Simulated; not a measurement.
## Zn_i (4-fold void) (0) in a 54-atom cell of ZnS (F-43m)

One charge state (0) of a self-interstitial in ZnS (F-43m), run in a cell of 54 host atoms with 1 Zn put in.

Program: an electronic-structure code. Level of theory: plane-wave PAW DFT, r2SCAN; relaxation and single points of a defect supercell. Results are calculated unless marked as measured.

### Step 1. The structure

The cell holds 55 atoms: 28 Zn and 27 S. Cell: a = 11.435 Å, b = 11.435 Å, c = 11.435 Å, α = 60.0°, β = 60.0°, γ = 60.0°. It derives from ZnS (space group F-43m). Nearest the centre at fractional (0.083, 0.750, 0.750): Zn55 at 0.00 Å, Zn17 at 2.33 Å, Zn13 at 2.33 Å, Zn5 at 2.33 Å, Zn35 at 2.33 Å, S52 at 2.70 Å, S48 at 2.70 Å, S54 at 2.70 Å.

The host's dielectric constants go in as inputs: 6.09 for the electrons alone, 9.21 with the ions, computed on the host (DFPT, PBEsol, on the r2SCAN cell), and a cell off the functional's own equilibrium shifts the ionic part.

The cell's shortest repeat is 11.4 Å.

### Step 2. Relaxation, r2SCAN

Random displacements of about 0.05 Å break the site symmetry at the start, so that the relaxation can reach a distorted minimum if there is one. Forces are taken at one point at (¼, ¼, ¼).

q0.relax/input.yaml

```yaml
crystal:
  lattice:
    - [0.0, 8.08548368, 8.08548368]
    - [8.08548368, 0.0, 8.08548368]
    - [8.08548368, 8.08548368, 0.0]
  atoms:
    - { symbol: Zn, position: [0.0, 0.0, 0.0] }
    - { symbol: S, position: [0.25, 0.25, 0.25] }
    - { symbol: Zn, position: [0.0, 0.0, 0.33333333] }
    - { symbol: S, position: [0.25, 0.25, 0.58333333] }
    - { symbol: Zn, position: [0.0, 0.0, 0.66666667] }
    - { symbol: S, position: [0.25, 0.25, 0.91666667] }
    - { symbol: Zn, position: [0.0, 0.33333333, 0.0] }
    - { symbol: S, position: [0.25, 0.58333333, 0.25] }
    - { symbol: Zn, position: [0.0, 0.33333333, 0.33333333] }
    - { symbol: S, position: [0.25, 0.58333333, 0.58333333] }
    - { symbol: Zn, position: [0.0, 0.33333333, 0.66666667] }
    - { symbol: S, position: [0.25, 0.58333333, 0.91666667] }
    - { symbol: Zn, position: [0.0, 0.66666667, 0.0] }
    - { symbol: S, position: [0.25, 0.91666667, 0.25] }
    - { symbol: Zn, position: [0.0, 0.66666667, 0.33333333] }
    - { symbol: S, position: [0.25, 0.91666667, 0.58333333] }
    - { symbol: Zn, position: [0.0, 0.66666667, 0.66666667] }
    - { symbol: S, position: [0.25, 0.91666667, 0.91666667] }
    - { symbol: Zn, position: [0.33333333, 0.0, 0.0] }
    - { symbol: S, position: [0.58333333, 0.25, 0.25] }
    - { symbol: Zn, position: [0.33333333, 0.0, 0.33333333] }
    - { symbol: S, position: [0.58333333, 0.25, 0.58333333] }
    - { symbol: Zn, position: [0.33333333, 0.0, 0.66666667] }
    - { symbol: S, position: [0.58333333, 0.25, 0.91666667] }
    - { symbol: Zn, position: [0.33333333, 0.33333333, 0.0] }
    - { symbol: S, position: [0.58333333, 0.58333333, 0.25] }
    - { symbol: Zn, position: [0.33333333, 0.33333333, 0.33333333] }
    - { symbol: S, position: [0.58333333, 0.58333333, 0.58333333] }
    - { symbol: Zn, position: [0.33333333, 0.33333333, 0.66666667] }
    - { symbol: S, position: [0.58333333, 0.58333333, 0.91666667] }
    - { symbol: Zn, position: [0.33333333, 0.66666667, 0.0] }
    - { symbol: S, position: [0.58333333, 0.91666667, 0.25] }
    - { symbol: Zn, position: [0.33333333, 0.66666667, 0.33333333] }
    - { symbol: S, position: [0.58333333, 0.91666667, 0.58333333] }
    - { symbol: Zn, position: [0.33333333, 0.66666667, 0.66666667] }
    - { symbol: S, position: [0.58333333, 0.91666667, 0.91666667] }
    - { symbol: Zn, position: [0.66666667, 0.0, 0.0] }
    - { symbol: S, position: [0.91666667, 0.25, 0.25] }
    - { symbol: Zn, position: [0.66666667, 0.0, 0.33333333] }
    - { symbol: S, position: [0.91666667, 0.25, 0.58333333] }
    - { symbol: Zn, position: [0.66666667, 0.0, 0.66666667] }
    - { symbol: S, position: [0.91666667, 0.25, 0.91666667] }
    - { symbol: Zn, position: [0.66666667, 0.33333333, 0.0] }
    - { symbol: S, position: [0.91666667, 0.58333333, 0.25] }
    - { symbol: Zn, position: [0.66666667, 0.33333333, 0.33333333] }
    - { symbol: S, position: [0.91666667, 0.58333333, 0.58333333] }
    - { symbol: Zn, position: [0.66666667, 0.33333333, 0.66666667] }
    - { symbol: S, position: [0.91666667, 0.58333333, 0.91666667] }
    - { symbol: Zn, position: [0.66666667, 0.66666667, 0.0] }
    - { symbol: S, position: [0.91666667, 0.91666667, 0.25] }
    - { symbol: Zn, position: [0.66666667, 0.66666667, 0.33333333] }
    - { symbol: S, position: [0.91666667, 0.91666667, 0.58333333] }
    - { symbol: Zn, position: [0.66666667, 0.66666667, 0.66666667] }
    - { symbol: S, position: [0.91666667, 0.91666667, 0.91666667] }
    - { symbol: Zn, position: [0.083333, 0.75, 0.75] }
  host:
    repeats: [3, 3, 3]
    atoms:
      - { symbol: Zn, position: [0.0, 0.0, 0.0] }
      - { symbol: S, position: [0.75, 0.75, 0.75] }
basis:
  ecutwfc: 500
  xc_grid: 2
hamiltonian:
  xc: r2scan
  pseudopotentials: { kind: paw, paw: { folder: soft_1 } }
kpoints:
  mp_grid: { grid: [1, 1, 1], shift: [0.25, 0.25, 0.25] }
scf:
  occupations: { method: fixed }
  max_iter: 60
output:
  forces: true
  charged_corrections:
    epsilon: 6.09
    static_epsilon: 9.21
    defect_position: [0.083333, 0.75, 0.75]
relax:
  f_tol: 0.02
  max_steps: 80
  random_displacement: { amplitude: 0.05, seed: 4692 }
checkpoint:
  write: "../q0.relax.run"
  compress: false
  write_wavefunctions: true
  write_every: 100000
```

Run with:

```console
$ dft run input.yaml --threads 8 --pin off --max-ram 15073MiB --backend cpu --events-out ev --progress --plain --runs-dir out
```

Numbers of over 12 decimals in the logs are rounded to 6 here.

The program printed:

```text
[... repeated set-up lines and file paths are left out, and long positions are rounded to six places ...]
Engine: dft, aarch64-unknown-linux-gnu
Pseudopotentials: kind: paw
Pseudopotential: Zn, paw, valence charge 12, recommended cutoff 500 eV (meta_gga), soft_1/Zn.paw
Pseudopotential: S, paw, valence charge 6, recommended cutoff 500 eV (meta_gga), soft_1/S.paw
Functional definition: r2SCAN
  parameter k0 = 0.174
  parameter k1 = 0.065
  parameter a1 = 4.9479
  exchange = r2scan_x(k0 = k0, k1 = k1, a1 = a1)
  correlation = r2scan_c
Crystal: 55 atoms, lattice volume = 1057.178 Å³
Basis set: ecut = 500 eV, 26813 PW (Γ), exchange–correlation on 180×180×180 points (8 copies of the dense FFT grid, shifted against one another)
Bands: 304, of which v1, the nominal top of the filled ones, is band 249 counted from 1 (248 counted from 0)
Symmetry: 1 space group operations
k-points: 1
Non-local potential: Zn, projectors of the file, l = 0: 2, l = 1: 2, l = 2: 3, l = 3: 1
Non-local potential: S, projectors of the file, l = 0: 2, l = 1: 2, l = 2: 1
PAW form: soft (Blöchl's): semilocal exchange-correlation on the pseudo side does not see the compensation charge
PAW frozen core: Zn, regenerated for the run's functional (the file was generated under x = pbe(κ = 0.804, μ = 0.219515), c = pbe(β = 0.066725))
PAW frozen core: S, regenerated for the run's functional (the file was generated under x = pbe(κ = 0.804, μ = 0.219515), c = pbe(β = 0.066725))
PAW one-centre angular grid: Zn, 590 points (default); XC on 160 Gauss nodes
PAW one-centre angular grid: S, 302 points (default); XC on 160 Gauss nodes
Initial density: superposition of atomic densities (chi_scale 0.1, normalization cell, long waves kept (reshape's long-wave potential 0.15 eV rms))
Initial wavefunctions: pseudopotential atomic-orbital guess
Functional: x = r2scan, c = r2scan; τ floored in thin density (d = 2e-4 eV/Å³)
SCF iter   1: F=—  HF=-117622.982669 eV  |F-HF|=—  |Δ(HF+E_count)|=         —  Δρ=5.30e-2  dr2=1.85e1  dr2_τ=4.39e-1  ethr=3.10e-3  ⟨swp⟩=5.0  Hψ=1135  notcnv=0  defer=53
preconditioner: auto → Resta (q_TF=auto, 2.407 Å⁻¹)  ε∞=5.5  [insulator: Δε(μ)=1.673 eV  Ē_g=11.972 eV  n_scr=258 (ndim 8)  ℏωp=25.5 eV  f_vac=0.000  ε∞_Penn≈5.5]
SCF iter   2: F=—  HF=-117621.019456 eV  |F-HF|=—  |Δ(HF+E_count)|=    1.96e0  Δρ=1.88e-2  dr2=3.46e0  dr2_τ=4.16e-2  ethr=3.10e-3  ⟨swp⟩=2.0  Hψ=558  notcnv=0  defer=53
SCF iter   3: F=—  HF=-117621.146850 eV  |F-HF|=—  |Δ(HF+E_count)|=   1.27e-1  Δρ=1.32e-2  dr2=1.28e0  dr2_τ=1.43e-2  ethr=6.96e-4  ⟨swp⟩=3.0  Hψ=563  notcnv=0  defer=51
SCF iter   4: F=—  HF=-117621.045456 eV  |F-HF|=—  |Δ(HF+E_count)|=   1.01e-1  Δρ=3.89e-3  dr2=1.07e-1  dr2_τ=1.21e-3  ethr=2.57e-4  ⟨swp⟩=3.0  Hψ=480  notcnv=0  defer=53
SCF iter   5: F=—  HF=-117621.068887 eV  |F-HF|=—  |Δ(HF+E_count)|=   2.34e-2  Δρ=1.22e-3  dr2=9.00e-3  dr2_τ=3.80e-4  ethr=2.15e-5  ⟨swp⟩=2.0  Hψ=556  notcnv=0  defer=53
SCF iter   6: F=—  HF=-117621.069356 eV  |F-HF|=—  |Δ(HF+E_count)|=   4.70e-4  Δρ=5.75e-4  dr2=2.06e-3  dr2_τ=2.99e-5  ethr=1.81e-6  ⟨swp⟩=2.0  Hψ=478  notcnv=0  defer=53
SCF iter   7: F=—  HF=-117621.069149 eV  |F-HF|=—  |Δ(HF+E_count)|=   2.07e-4  Δρ=2.40e-4  dr2=4.66e-4  dr2_τ=5.65e-6  ethr=4.13e-7  ⟨swp⟩=2.0  Hψ=476  notcnv=0  defer=53
SCF iter   8: F=—  HF=-117621.069355 eV  |F-HF|=—  |Δ(HF+E_count)|=   2.06e-4  Δρ=4.19e-5  dr2=1.79e-5  dr2_τ=7.58e-7  ethr=9.37e-8  ⟨swp⟩=2.0  Hψ=476  notcnv=0  defer=53
SCF iter   9: F=-117621.069361 eV  HF=-117621.069366 eV  |F-HF|=4.91e-6  |Δ(HF+E_count)|=   1.17e-5  Δρ=3.19e-5  dr2=5.22e-6  dr2_τ=9.65e-8  ethr=2.01e-9  ⟨swp⟩=5.0  Hψ=1218  notcnv=0
SCF 1 converged in 9 iterations: F = -117621.069361 eV  dr2 = 5.22e-6
  greatest PAW one-centre occupation: 0.986 electrons in one spin orbital (limit 2), on the Zn atom at site 54 (counted from 0), in its partial waves of l = 2
relax step   1: F+E_penalty+E_count = -117621.06936143 eV  Δ(F+E_penalty+E_count) = +0.000e0 eV  max|allowed force component| = 1.604e0 eV/Å  Δτ_max = 0.0000 Å  (9 SCF iters, dr2 threshold 1.00e-5 eV, accepted)
[... the SCF cycles and remarks between the steps are left out from here to the last step ...]
relax step   2: F+E_penalty+E_count = -117622.07088508 eV  Δ(F+E_penalty+E_count) = -1.002e0 eV  max|allowed force component| = 7.781e-1 eV/Å  Δτ_max = 0.0848 Å  (6 SCF iters, dr2 threshold 1.00e-4 eV, accepted)
relax step   3: F+E_penalty+E_count = -117622.46852669 eV  Δ(F+E_penalty+E_count) = -3.976e-1 eV  max|allowed force component| = 1.368e-1 eV/Å  Δτ_max = 0.2000 Å  (8 SCF iters, dr2 threshold 3.78e-5 eV, accepted)
relax step   4: F+E_penalty+E_count = -117622.48600351 eV  Δ(F+E_penalty+E_count) = -1.748e-2 eV  max|allowed force component| = 6.060e-2 eV/Å  Δτ_max = 0.0948 Å  (8 SCF iters, dr2 threshold 1.17e-6 eV, accepted)
relax step   5: F+E_penalty+E_count = -117622.48788397 eV  Δ(F+E_penalty+E_count) = -1.880e-3 eV  max|allowed force component| = 4.818e-2 eV/Å  Δτ_max = 0.0441 Å  (9 SCF iters, accepted)
relax step   6: F+E_penalty+E_count = -117622.48969835 eV  Δ(F+E_penalty+E_count) = -1.814e-3 eV  max|allowed force component| = 2.066e-2 eV/Å  Δτ_max = 0.0168 Å  (7 SCF iters, dr2 threshold 4.55e-7 eV, accepted)
relax step   7: F+E_penalty+E_count = -117622.48965149 eV  Δ(F+E_penalty+E_count) = +4.686e-5 eV  max|allowed force component| = 2.583e-2 eV/Å  Δτ_max = 0.0405 Å  (8 SCF iters, rejected (line search))
relax step   8: F+E_penalty+E_count = -117622.48969832 eV  Δ(F+E_penalty+E_count) = +3.475e-8 eV  max|allowed force component| = 2.069e-2 eV/Å  Δτ_max = 0.0000 Å  (8 SCF iters, accepted)
relax step   9: F+E_penalty+E_count = -117622.48966068 eV  Δ(F+E_penalty+E_count) = +3.764e-5 eV  max|allowed force component| = 2.570e-2 eV/Å  Δτ_max = 0.0403 Å  (8 SCF iters, rejected (line search))
SCF iter   1: F=—  HF=-117622.465378 eV  |F-HF|=—  |Δ(HF+E_count)|=         —  Δρ=9.61e-4  dr2=6.16e-3  dr2_τ=2.54e-2  ethr=1.31e-5  ⟨swp⟩=8.0  Hψ=780  notcnv=0  defer=53
SCF iter   2: F=—  HF=-117622.489292 eV  |F-HF|=—  |Δ(HF+E_count)|=   2.39e-2  Δρ=5.45e-4  dr2=1.73e-3  dr2_τ=4.11e-5  ethr=1.24e-6  ⟨swp⟩=3.0  Hψ=807  notcnv=0  defer=53
SCF iter   3: F=—  HF=-117622.489683 eV  |F-HF|=—  |Δ(HF+E_count)|=   3.91e-4  Δρ=1.80e-4  dr2=1.91e-4  dr2_τ=7.91e-6  ethr=3.47e-7  ⟨swp⟩=2.0  Hψ=478  notcnv=0  defer=53
SCF iter   4: F=—  HF=-117622.489783 eV  |F-HF|=—  |Δ(HF+E_count)|=   1.00e-4  Δρ=6.15e-5  dr2=2.72e-5  dr2_τ=6.04e-7  ethr=3.83e-8  ⟨swp⟩=2.0  Hψ=499  notcnv=0  defer=53
SCF iter   5: F=—  HF=-117622.490434 eV  |F-HF|=—  |Δ(HF+E_count)|=   6.51e-4  Δρ=3.27e-5  dr2=8.37e-6  dr2_τ=1.59e-7  ethr=5.46e-9  ⟨swp⟩=2.0  Hψ=476  notcnv=0  defer=50
SCF iter   6: F=—  HF=-117622.490433 eV  |F-HF|=—  |Δ(HF+E_count)|=   1.03e-6  Δρ=8.56e-6  dr2=1.06e-6  dr2_τ=1.10e-8  ethr=1.68e-9  ⟨swp⟩=2.0  Hψ=476  notcnv=0  defer=50
SCF iter   7: F=—  HF=-117622.490433 eV  |F-HF|=—  |Δ(HF+E_count)|=   2.86e-7  Δρ=3.72e-6  dr2=1.11e-7  dr2_τ=1.26e-9  ethr=2.13e-10  ⟨swp⟩=2.0  Hψ=500  notcnv=0  defer=50
SCF iter   8: F=-117622.490433 eV  HF=-117622.490433 eV  |F-HF|=1.74e-8  |Δ(HF+E_count)|=   2.52e-8  Δρ=1.72e-6  dr2=2.56e-8  dr2_τ=2.53e-10  ethr=2.01e-11  ⟨swp⟩=6.0  Hψ=1213  notcnv=0
SCF 10 converged in 8 iterations: F = -117622.490433 eV  dr2 = 2.56e-8
relax step  10: F+E_penalty+E_count = -117622.49043275 eV  Δ(F+E_penalty+E_count) = -7.344e-4 eV  max|allowed force component| = 5.448e-3 eV/Å  Δτ_max = 0.0198 Å  (8 SCF iters, accepted)
NSCF: frozen V_eff on 1 k-points
the band table was solved once a step of the walk had ended and its energy, with any forces and stress, was formed, with the checks that follow a solve (1306 applications of the Hamiltonian). They found nothing against the state; [...]
iter 1 solved again at ethr=5.15e-12 eV; its pass at ethr=3.10e-3 eV (dr2=2.57e-8 eV) is discarded
SCF iter   1: F=—  HF=-117622.490433 eV  |F-HF|=—  |Δ(HF+E_count)|=         —  Δρ=1.72e-6  dr2=2.56e-8  dr2_τ=2.53e-10  ethr=5.15e-12  ⟨swp⟩=2.0  Hψ=1092  notcnv=0
SCF iter   2: F=-117622.490433 eV  HF=-117622.490433 eV  |F-HF|=1.37e-9  |Δ(HF+E_count)|=   3.03e-9  Δρ=7.23e-7  dr2=6.97e-9  dr2_τ=9.81e-11  ethr=5.13e-12  ⟨swp⟩=4.0  Hψ=1001  notcnv=0
SCF 11 converged in 2 iterations: F = -117622.490433 eV  dr2 = 6.97e-9
NSCF: frozen V_eff on 1 k-points
the band table was solved once a step of the walk had ended and its energy, with any forces and stress, was formed, with the checks that follow a solve (916 applications of the Hamiltonian). They found nothing against the state; [...]
SCF converged after 2 iterations
Free energy (F): -117622.490433 eV
Harris-Foulkes:  -117622.490433 eV  (|F-HF|=1.37e-9)
Internal energy: -117622.490433 eV  (E = F + TS)
E sigma→0 (E₀):  -117622.490433 eV
Fermi energy:    7.751241 eV
--- Per-component energies (eV) ---
  E_band       = 64.410003
  E_kinetic    = 6967.930427
  E_local      = -63466.718657  (includes V_loc(G=0)·N_el)
  E_nonlocal   = 24064.438028
  E_hartree    = 24324.830770
  E_xc         = -4232.507710
  E_vxc        = -3852.978781  (∫ρ·V_xc dr)
  E_paw        = -70314.289476  (= ΣΔE_a)
  E_vpaw       = -12485.180337  (= ΣTr[D̂ρ^β])
  E_aug_tail   = 0.001972  (compensation charges beyond the density's cutoff)
  E_vtau       = 187.254266  (kinetic-family band-sum trace: ∫τ·v_τ [+ j·A + Jᵃ·Aᵃ] dr)
  E_ewald      = -34958.098813
  E_core_change = -8.076974  (= ΣΔE_core)
  E_smearing   = -0.000000  (= −TS)
  E_closure    = 0.000000  (closes the sum)
  Σ components = -117622.490433   (vs F -117622.490433, Δ=0.00e0)
--- Forces (eV/Å), atoms counted from 1 ---
  atom   1  Zn     0.00016983    -0.00004805    -0.00055518
  atom   2  S     -0.00167681    -0.00104182     0.00309948
  [... 2 atoms left out ...]
  atom   5  Zn    -0.00120131     0.00085696     0.00045928
  [... 4 atoms left out ...]
  atom  10  S     -0.00455684    -0.00231800     0.00222177
  [... 2 atoms left out ...]
  atom  13  Zn     0.00426441     0.00340169    -0.00147386
  [... 2 atoms left out ...]
  atom  16  S     -0.00527594    -0.00468137     0.00195410
  atom  17  Zn     0.00214980     0.00141285     0.00091200
  [... 17 atoms left out ...]
  atom  35  Zn     0.00040552     0.00015742    -0.00073555
  [... 12 atoms left out ...]
  atom  48  S      0.00265082     0.00191948    -0.00107530
  [... 3 atoms left out ...]
  atom  52  S     -0.00063318    -0.00194882     0.00271180
  [... 1 atom left out ...]
  atom  54  S      0.00066023    -0.00341196    -0.00461418
  atom  55  Zn    -0.00151045    -0.00098093    -0.00169928
  max |Σ_I F_I| component: 6.72e-4 eV/Å
--- Band table (eV) ---
  k-point 0: bands = ["-7.9070", "-7.5143", "-7.3161", "-7.3130", [... 296 left out ...] "12.9163", "12.9513", "13.0964", "13.1005"]
--- Relaxed structure (10 steps of the walk, 8 accepted, 0 SCFs on fresh bases) ---
  F+E_penalty+E_count = -117622.49043275 eV   max|allowed force component| = 5.448e-3 eV/Å
  atoms:
    - { symbol: Zn, position: [-0.001984, 3.5882321458954175e-5, 0.000607] }
    - { symbol: S, position: [0.249730, 0.249211, 0.250265] }
    [... 2 atoms left out ...]
    - { symbol: Zn, position: [-0.011140, 0.018210, 0.658611] }
    [... 4 atoms left out ...]
    - { symbol: S, position: [0.262132, 0.574401, 0.575790] }
    [... 2 atoms left out ...]
    - { symbol: Zn, position: [-0.008759, 0.658132, 0.014520] }
    [... 2 atoms left out ...]
    - { symbol: S, position: [0.253559, 0.920488, 0.577498] }
    - { symbol: Zn, position: [0.001175, 0.668076, 0.670293] }
    [... 17 atoms left out ...]
    - { symbol: Zn, position: [0.351344, 0.655887, 0.658522] }
    [... 12 atoms left out ...]
    - { symbol: S, position: [0.907138, 0.574041, 0.929651] }
    [... 3 atoms left out ...]
    - { symbol: S, position: [0.907456, 0.929038, 0.575763] }
    [... 1 atom left out ...]
    - { symbol: S, position: [0.908848, 0.921775, 0.921073] }
    - { symbol: Zn, position: [0.089744, 0.756638, 0.753044] }
```

Elapsed: 2.2 min, on 8 threads of Arm Neoverse V2, shared host; peak memory 3 GiB; 17 min of CPU time.

The steps of the relaxation:

```csv
step,energy less that of the first step (eV),largest force component (eV/Å)
1,0.0000,1.6043
2,-1.0015,0.7781
3,-1.3992,0.1368
4,-1.4166,0.0606
5,-1.4185,0.0482
6,-1.4203,0.0207
7,-1.4203,0.0258
8,-1.4203,0.0207
9,-1.4203,0.0257
10,-1.4211,0.0054
```

Relaxation steps 7, 9 were tried and not accepted.

The atoms that moved most (Å, from the sites as typed, ahead of the random displacement, the mean shift of all atoms taken out):

```csv
atom,dx,dy,dz,length
Zn35,-0.153,0.082,0.064,0.185
Zn5,0.082,-0.153,0.063,0.185
Zn55,0.078,0.078,0.111,0.157
S48,0.030,0.030,-0.146,0.152
Zn13,0.048,0.048,-0.134,0.150
S52,0.039,-0.134,0.031,0.143
S10,-0.133,0.039,0.032,0.143
S28,-0.029,0.065,0.071,0.101
```

The largest force component ends at 0.0054 eV/Å, within the tolerance of 0.02 eV/Å. The energy fell by 1.42 eV, counted from the randomly displaced start.

Neighbours of Zn55 at the end:

```csv
atom,distance (Å)
Zn17,2.427
Zn5,2.451
Zn35,2.451
Zn13,2.452
S16,2.653
S12,2.698
S54,2.699
S10,2.908
S52,2.909
S48,2.954
```

(Part 1 of 2 ends here.)

[Logs are printed without paths, hosts, clocks, repeated set-up lines and the standing remarks that a program may print on its own settings, such as how far it seeks lower states.]

[Hosts, paths, dates, database ids (printed as entryN), source tags and the programs' standing remarks are cut or masked in the printed files.]

[A defect's name tells the site on which it was built; relaxed atoms can leave that site.]

[For some hosts the program warned that the k-mesh of the response run may be too coarse for force constants and the static dielectric constant; such warnings are not shown here.]
